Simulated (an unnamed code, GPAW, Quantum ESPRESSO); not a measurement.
# Monolayer T-Tl2O: surface electronic structure, part 4 of 7

Wanted: the bands by layer, the work function or ionisation potential, and valence spectra of monolayer T-Tl2O. Spin–orbit coupling is left out of the bands unless a step names it.

unnamed code, Quantum ESPRESSO 7.5 and GPAW 26.7.0; DFT, LDA, plane-wave PAW, default files, scalar-relativistic (the session's first sound run).

So far, gap on the k-mesh (eV): step 2 (the crystal that the slab is cut from) 0.579.

## Step 5: The same cell in Quantum ESPRESSO

This step: DFT, LDA, plane waves, ultrasoft GBRV pseudopotentials, scalar-relativistic (Quantum ESPRESSO 7.5).

The main run's cell is run in Quantum ESPRESSO, with other potentials, to see which digits hang on the program.

Contents of scf.in:

```
&control
  calculation = 'scf'
  prefix = 'pes'
  outdir = './tmp'
  pseudo_dir = './pp'
  tprnfor = .true.
/
&system
  ibrav = 0
  nat = 3
  ntyp = 2
  ecutwfc = 40.0
  ecutrho = 200.0
  occupations = 'smearing'
  nbnd = 24
  smearing = 'fd'
  degauss = 0.00147
/
&electrons
  conv_thr = 1.8e-08
  mixing_beta = 0.3
  electron_maxstep = 120
  mixing_mode = 'local-TF'
/
ATOMIC_SPECIES
Tl 204.3800 tl_lda_v1.2.uspp.F.UPF
O 15.9990 o_lda_v1.2.uspp.F.UPF
CELL_PARAMETERS angstrom
 3.350450389 0.002422257 -0.000000000
 -1.677441982 2.900432639 0.000000000
 -0.000000000 -0.000000000 18.019466892
ATOMIC_POSITIONS crystal
Tl 0.009029815 0.004514908 0.585044408
O 0.675706464 0.337853232 0.500037964
Tl 0.342312285 0.671156143 0.415029811
K_POINTS automatic
12 12 1 0 0 0
```

Run with:

```bash
$ OMP_NUM_THREADS=1 mpirun -n 4 pw.x -nk 4 -in scf.in > scf.out
```

The log of the run:

```text
Program PWSCF v.7.5 starts

     This program is part of the open-source Quantum ESPRESSO suite
     for quantum simulation of materials; please cite
         "P. Giannozzi et al., J. Phys.:Condens. Matter 21 395502 (2009);
         "P. Giannozzi et al., J. Phys.:Condens. Matter 29 465901 (2017);
         "P. Giannozzi et al., J. Chem. Phys. 152 154105 (2020);
          URL
     in publications or presentations arising from this work. More details at

     Parallel version (MPI & OpenMP), running on       4 processor cores
     Number of MPI processes:                 4
     Threads/MPI process:                     1

     MPI processes distributed on     1 nodes
     287273 MiB available memory on the printing compute node when the environment starts

     Current dimensions of program PWSCF are:
     Max number of different atomic species (ntypx) = 10
     Max number of k-points (npk) =  40000
     Max angular momentum in pseudopotentials (lmaxx) =  4

     K-points division:     npool     =       4
     Subspace diagonalization in iterative solution of the eigenvalue problem:
     a serial algorithm will be used

     G-vector sticks info
     --------------------
     sticks:   dense  smooth     PW     G-vecs:    dense   smooth      PW
     Sum         559     439    151                56559    40439    7909

     Using Slab Decomposition

     bravais-lattice index     =            0
     lattice parameter (alat)  =       6.3314  a.u.
     unit-cell volume          =    1182.1867 (a.u.)^3
     number of atoms/cell      =            3
     number of atomic types    =            2
     number of electrons       =        32.00
     number of Kohn-Sham states=           24
     kinetic-energy cutoff     =      40.0000  Ry
     charge density cutoff     =     200.0000  Ry
     scf convergence threshold =      1.8E-08
     mixing beta               =       0.3000
     number of iterations used =            8  local-TF  mixing
     Exchange-correlation= SLA  PZ   NOGX NOGC
                           (   1   1   0   0   0   0   0)

     celldm(1)=   6.331435  celldm(2)=   0.000000  celldm(3)=   0.000000
     celldm(4)=   0.000000  celldm(5)=   0.000000  celldm(6)=   0.000000

     crystal axes: (cart. coord. in units of alat)
               a(1) = (   1.000000   0.000723  -0.000000 )
               a(2) = (  -0.500662   0.865684   0.000000 )
               a(3) = (  -0.000000  -0.000000   5.378221 )

     reciprocal axes: (cart. coord. in units 2 pi/alat)
               b(1) = (  0.999582  0.578100  0.000000 )
               b(2) = ( -0.000835  1.154673  0.000000 )
               b(3) = (  0.000000  0.000000  0.185935 )

     PseudoPot. # 1 for Tl read from file:
     ./pp/tl_lda_v1.2.uspp.F.UPF
     Pseudo is Ultrasoft + core correction, Zval = 13.0
     Generated by new atomic code, or converted to UPF format
     Using radial grid of  899 points,  6 beta functions with:
                l(1) =   0
                l(2) =   0
                l(3) =   1
                l(4) =   1
                l(5) =   2
                l(6) =   2
     Q(r) pseudized with  6 coefficients,  rinner =    1.100   1.100   1.100
                                                       1.100   1.100

     PseudoPot. # 2 for O  read from file:
     ./pp/o_lda_v1.2.uspp.F.UPF
     Pseudo is Ultrasoft + core correction, Zval =  6.0
     Generated by new atomic code, or converted to UPF format
     Using radial grid of  737 points,  5 beta functions with:
                l(1) =   0
                l(2) =   0
                l(3) =   1
                l(4) =   1
                l(5) =   2
     Q(r) pseudized with  8 coefficients,  rinner =    0.900   0.900   0.900
                                                       0.900   0.900

     atomic species   valence    mass     pseudopotential
     Tl               13.00   204.38000     Tl( 1.00)
     O                 6.00    15.99900     O ( 1.00)

     No symmetry found

   Cartesian axes

     site n.     atom                  positions (alat units)
         1        Tl     tau(   1) = (   0.0067694   0.0039150   3.1464980  )
         2        O      tau(   2) = (   0.5065562   0.2929627   2.6893146  )
         3        Tl     tau(   3) = (   0.0062901   0.5812567   2.2321220  )

     number of k points=    74  Fermi-Dirac smearing, width (Ry)=  0.0015
                       cart. coord. in units 2pi/alat
        k(    1) = (   0.0000000   0.0000000   0.0000000), wk =   0.0138889
        k(    2) = (  -0.0000696   0.0962227   0.0000000), wk =   0.0277778
        k(    3) = (  -0.0001391   0.1924455   0.0000000), wk =   0.0277778
        k(    4) = (  -0.0002087   0.2886682   0.0000000), wk =   0.0277778
        k(    5) = (  -0.0002783   0.3848910   0.0000000), wk =   0.0277778
        k(    6) = (  -0.0003478   0.4811137   0.0000000), wk =   0.0277778
        k(    7) = (   0.0004174  -0.5773364   0.0000000), wk =   0.0138889
        k(    8) = (   0.0832985   0.0481750   0.0000000), wk =   0.0277778
        k(    9) = (   0.0832290   0.1443978   0.0000000), wk =   0.0277778
        k(   10) = (   0.0831594   0.2406205   0.0000000), wk =   0.0277778
        k(   11) = (   0.0830898   0.3368433   0.0000000), wk =   0.0277778
        k(   12) = (   0.0830203   0.4330660   0.0000000), wk =   0.0277778
        k(   13) = (   0.0829507   0.5292887   0.0000000), wk =   0.0277778
        k(   14) = (   0.0837159  -0.5291614   0.0000000), wk =   0.0277778
        k(   15) = (   0.0836464  -0.4329387   0.0000000), wk =   0.0277778
        k(   16) = (   0.0835768  -0.3367159   0.0000000), wk =   0.0277778
[...]
k(   67) = (   0.4165622   0.1446524   0.0000000), wk =   0.0277778
        k(   68) = (  -0.4997912  -0.2890502   0.0000000), wk =   0.0138889
        k(   69) = (  -0.4998607  -0.1928275   0.0000000), wk =   0.0277778
        k(   70) = (  -0.4999303  -0.0966047   0.0000000), wk =   0.0277778
        k(   71) = (  -0.4999999  -0.0003820   0.0000000), wk =   0.0277778
        k(   72) = (  -0.5000694   0.0958408   0.0000000), wk =   0.0277778
        k(   73) = (  -0.5001390   0.1920635   0.0000000), wk =   0.0277778
        k(   74) = (  -0.4993738  -0.8663867   0.0000000), wk =   0.0138889

     Dense  grid:    56559 G-vectors     FFT dimensions: (  30,  30, 160)

     Smooth grid:    40439 G-vectors     FFT dimensions: (  25,  25, 144)

     Check: negative core charge=   -0.000006

     Initial potential from superposition of free atoms

[...]
k =-0.0001 0.1924 0.0000 (  5091 PWs)   bands (ev):

   -16.9692 -10.4452 -10.3505 -10.2919 -10.2042 -10.1905 -10.1119  -9.9766
    -9.9286  -9.8260  -9.8026  -6.7565  -5.7986  -1.8381  -1.4493  -0.8968
     2.5752   4.2661   5.1459   6.2998   6.5990   7.6367   8.4768   9.2720

          k =-0.0002 0.2887 0.0000 (  5069 PWs)   bands (ev):

   -16.8647 -10.4874 -10.4243 -10.2275 -10.0989 -10.0443  -9.9826  -9.9770
    -9.9279  -9.8344  -9.8029  -6.2198  -5.6872  -1.9769  -1.5780  -0.7175
     3.3830   4.3201   5.7122   5.8540   6.0886   7.1472   7.3029   9.3857

          k =-0.0003 0.3849 0.0000 (  5061 PWs)   bands (ev):

   -16.7600 -10.5574 -10.4906 -10.2715 -10.0902  -9.9311  -9.8656  -9.8531
    -9.8114  -9.8063  -9.7986  -5.6809  -5.3679  -1.7902  -1.7147  -0.8047
     3.3430   3.6779   4.7147   5.7790   6.6667   7.6365   8.1366   8.6641

          k =-0.0003 0.4811 0.0000 (  5057 PWs)   bands (ev):

   -16.6833 -10.6171 -10.5341 -10.3255 -10.1130  -9.8698  -9.8248  -9.8057
[...]
k = 0.0004-0.5773 0.0000 (  5058 PWs)   bands (ev):

[...]
k = 0.0833 0.0482 0.0000 (  5067 PWs)   bands (ev):

[...]
k = 0.0832 0.1444 0.0000 (  5087 PWs)   bands (ev):

[...]
k = 0.0832 0.2406 0.0000 (  5066 PWs)   bands (ev):

[...]
k = 0.0831 0.3368 0.0000 (  5059 PWs)   bands (ev):

[...]
k = 0.0830 0.4331 0.0000 (  5038 PWs)   bands (ev):

[...]
k = 0.0830 0.5293 0.0000 (  5043 PWs)   bands (ev):

[...]
k = 0.0837-0.5292 0.0000 (  5043 PWs)   bands (ev):

[...]
k = 0.0836-0.4329 0.0000 (  5038 PWs)   bands (ev):

[...]
k = 0.0836-0.3367 0.0000 (  5059 PWs)   bands (ev):

[...]
k = 0.0835-0.2405 0.0000 (  5066 PWs)   bands (ev):

[...]
k = 0.0834-0.1443 0.0000 (  5087 PWs)   bands (ev):

[...]
k = 0.0834-0.0480 0.0000 (  5067 PWs)   bands (ev):

[...]
k = 0.1666 0.0964 0.0000 (  5091 PWs)   bands (ev):

[...]
k = 0.1665 0.1926 0.0000 (  5066 PWs)   bands (ev):

[...]
k = 0.1665 0.2888 0.0000 (  5049 PWs)   bands (ev):

[...]
k = 0.1664 0.3850 0.0000 (  5048 PWs)   bands (ev):

[...]
k = 0.1663 0.4812 0.0000 (  5038 PWs)   bands (ev):

[...]
k = 0.1662 0.5775 0.0000 (  5042 PWs)   bands (ev):

[...]
k = 0.1670-0.4810 0.0000 (  5038 PWs)   bands (ev):

[...]
k = 0.1669-0.3848 0.0000 (  5046 PWs)   bands (ev):

[...]
k = 0.1669-0.2885 0.0000 (  5049 PWs)   bands (ev):

[...]
k = 0.1668-0.1923 0.0000 (  5066 PWs)   bands (ev):

[...]
k = 0.1667-0.0961 0.0000 (  5091 PWs)   bands (ev):

[...]
k = 0.1667 0.0001 0.0000 (  5087 PWs)   bands (ev):

[...]
k = 0.2499 0.1445 0.0000 (  5069 PWs)   bands (ev):

[...]
k = 0.2498 0.2407 0.0000 (  5059 PWs)   bands (ev):

[...]
k = 0.2503-0.4328 0.0000 (  5036 PWs)   bands (ev):

[...]
k = 0.2502-0.3366 0.0000 (  5046 PWs)   bands (ev):

[...]
k = 0.2502-0.2404 0.0000 (  5059 PWs)   bands (ev):

[...]
k = 0.2501-0.1441 0.0000 (  5069 PWs)   bands (ev):

[...]
k = 0.2500-0.0479 0.0000 (  5066 PWs)   bands (ev):

[...]
k = 0.3336-0.3846 0.0000 (  5038 PWs)   bands (ev):

[...]
k = 0.3335-0.2884 0.0000 (  5038 PWs)   bands (ev):

[...]
k = 0.3335-0.1922 0.0000 (  5061 PWs)   bands (ev):

[...]
k = 0.3334-0.0960 0.0000 (  5059 PWs)   bands (ev):

[...]
k = 0.4165 0.2409 0.0000 (  5057 PWs)   bands (ev):

[...]
k = 0.4164 0.3371 0.0000 (  5043 PWs)   bands (ev):

[...]
k = 0.4164 0.4333 0.0000 (  5042 PWs)   bands (ev):

[...]
k = 0.4163 0.5295 0.0000 (  5019 PWs)   bands (ev):

[...]
k = 0.4162 0.6258 0.0000 (  5021 PWs)   bands (ev):

[...]
k = 0.4161 0.7220 0.0000 (  5042 PWs)   bands (ev):

[...]
k = 0.4169-0.3365 0.0000 (  5043 PWs)   bands (ev):

[...]
k = 0.4168-0.2402 0.0000 (  5057 PWs)   bands (ev):

[...]
k = 0.4168-0.1440 0.0000 (  5038 PWs)   bands (ev):

[...]
k = 0.4167-0.0478 0.0000 (  5048 PWs)   bands (ev):

[...]
k = 0.4166 0.0484 0.0000 (  5048 PWs)   bands (ev):

[...]
k = 0.4166 0.1447 0.0000 (  5038 PWs)   bands (ev):

[...]
k =-0.4998-0.2891 0.0000 (  5058 PWs)   bands (ev):

[...]
k =-0.4999-0.1928 0.0000 (  5043 PWs)   bands (ev):

[...]
k =-0.4999-0.0966 0.0000 (  5038 PWs)   bands (ev):

[...]
k =-0.5000-0.0004 0.0000 (  5040 PWs)   bands (ev):

[...]
k =-0.5001 0.0958 0.0000 (  5038 PWs)   bands (ev):

[...]
-9.8130  -9.7055  -9.5768  -5.4592  -4.1220  -2.7801  -1.1683  -0.5342
     2.1407   3.1948   5.6059   5.7859   6.2339   6.8408   8.1070   8.3639

          k =-0.5001 0.1921 0.0000 (  5043 PWs)   bands (ev):

   -16.6553 -10.5872 -10.5078 -10.3334 -10.1414  -9.8851  -9.8318  -9.8107
    -9.7360  -9.6949  -9.6246  -5.6232  -3.6924  -2.6161  -1.6809  -0.3055
     1.1711   2.9433   5.5998   6.4603   7.3080   7.7542   8.2319   8.4483

          k =-0.4994-0.8664 0.0000 (  5058 PWs)   bands (ev):

   -16.6551 -10.6398 -10.5496 -10.3464 -10.1230  -9.8500  -9.8258  -9.7878
    -9.6794  -9.6735  -9.6588  -5.6904  -3.3555  -2.7090  -1.8604  -0.0225
     0.5346   2.9099   5.5266   6.7039   7.9187   8.0490   8.5276   8.7785

     the Fermi energy is     0.2869 ev

!    total energy              =    -321.97680018 Ry
     estimated scf accuracy    <       0.00000002 Ry
     smearing contrib. (-TS)   =      -0.00000001 Ry
     internal energy E=F+TS    =    -321.97680017 Ry

     The total energy is F=E-TS. E is the sum of the following terms:
     one-electron contribution =   -1123.77054574 Ry
     hartree contribution      =     578.47310329 Ry
     xc contribution           =    -130.94957409 Ry
     ewald contribution        =     354.27021637 Ry

     convergence has been achieved in  18 iterations

     negative rho (up, down):  9.661E-02 0.000E+00

     Forces acting on atoms (cartesian axes, Ry/au):

     atom    1 type  1   force =    -0.00000574   -0.00000034    0.00308530
     atom    2 type  2   force =    -0.00000253   -0.00000251   -0.00000903
     atom    3 type  1   force =     0.00000827    0.00000286   -0.00307627

     Total force =     0.004357     Total SCF correction =     0.000401

     XML data file, charge density, pseudopotentials, collected wavefunctions

     Called by init_run:

     Called by electrons:

     Called by c_bands:

     Called by *egterg:

     Called by h_psi:

     General routines

     Parallel routines

=------------------------------------------------------------------------------=
   JOB DONE.
=------------------------------------------------------------------------------=
```

This step gave:

| Quantity | Value |
| --- | --- |
| free energy | -4380.7175 eV |
| Fermi energy | 0.2869 eV |
| gap on the k-mesh | 0.5103 eV |

## Step 6: Quantum ESPRESSO: planar potential

pp.x writes the bare plus Hartree potential and average.x takes its planar mean, whose flat part in the vacuum is the vacuum level.

Contents of pp.in:

```
&inputpp
  prefix = 'pes'
  outdir = './tmp'
  filplot = 'v.dat'
  plot_num = 11
/
```

Contents of average.in:

```
1
v.dat
1.0
400
3
3.779
```

Run with:

```bash
$ OMP_NUM_THREADS=1 pp.x -in pp.in > pp.out
$ OMP_NUM_THREADS=1 average.x < average.in > average.out
```

The log of the run:

```text
[banner, memory and clock lines left out]
Program POST-PROC v.7.5 starts

          URL

     ./tmp/pes.save/

     IMPORTANT: XC functional enforced from input :
     Exchange-correlation= PZ
                           (   1   1   0   0   0   0   0)
     Any further DFT definition will be discarded
     Please, verify this is what you really want

     G-vector sticks info

     Check: negative core charge=   -0.000006

     negative rho (up, down):  9.661E-02 0.000E+00

     Calling punch_plot, plot_num =  11
     Writing data to file  v.dat
     Message from routine chdens:
     namelist plot not found or invalid, exiting
```

Numbers from this step:

* ionisation potential, upper face: 5.111 eV
* upper vacuum level less the lowest empty level (Kohn–Sham affinity): 4.601 eV
* ionisation potential, lower face: 5.111 eV

From the valence-band maximum. Planar mean, electrostatic potential against z:

| z (Å) | planar mean, electrostatic potential (eV) |
| --- | --- |
| 0.0 | 5.11 |
| 0.5 | 5.11 |
| 1.0 | 5.11 |
| 1.5 | 5.11 |
| 2.0 | 5.11 |
| 2.5 | 5.11 |
| 3.0 | 5.11 |
| 3.5 | 5.11 |
| 4.0 | 5.11 |
| 4.5 | 5.10 |
| 5.0 | 5.05 |
| 5.5 | 4.86 |
| 6.0 | 4.11 |
| 6.5 | 0.918 |
| 7.0 | -8.55 |
| 7.5 | -13.8 |
| 8.0 | -7.79 |
| 8.5 | -0.436 |
| 9.0 | -4.10 |
| 9.5 | -0.431 |
| 10.0 | -7.37 |
| 10.5 | -13.8 |
| 11.0 | -8.96 |
| 11.5 | 0.639 |
| 12.0 | 4.06 |
| 12.5 | 4.85 |
| 13.0 | 5.05 |
| 13.5 | 5.09 |
| 14.0 | 5.11 |
| 14.5 | 5.11 |
| 15.0 | 5.11 |
| 15.5 | 5.11 |
| 16.0 | 5.11 |
| 16.5 | 5.11 |
| 17.0 | 5.11 |
| 17.5 | 5.11 |

(Continued in part 5 of 7.)

[Logs are printed without paths, hosts, clocks, repeated set-up lines and the standing remarks that a program may print on its own settings, such as how far it seeks lower states.]

[Hosts, paths, dates, database ids (printed as entryN), source tags and the programs' standing remarks are cut or masked in the printed files.]

[Maps of the electrostatic potential energy from the unnamed code leave out the sawtooth potential of an applied field or a dipole correction, so their vacuum need not be flat; work functions include it.]
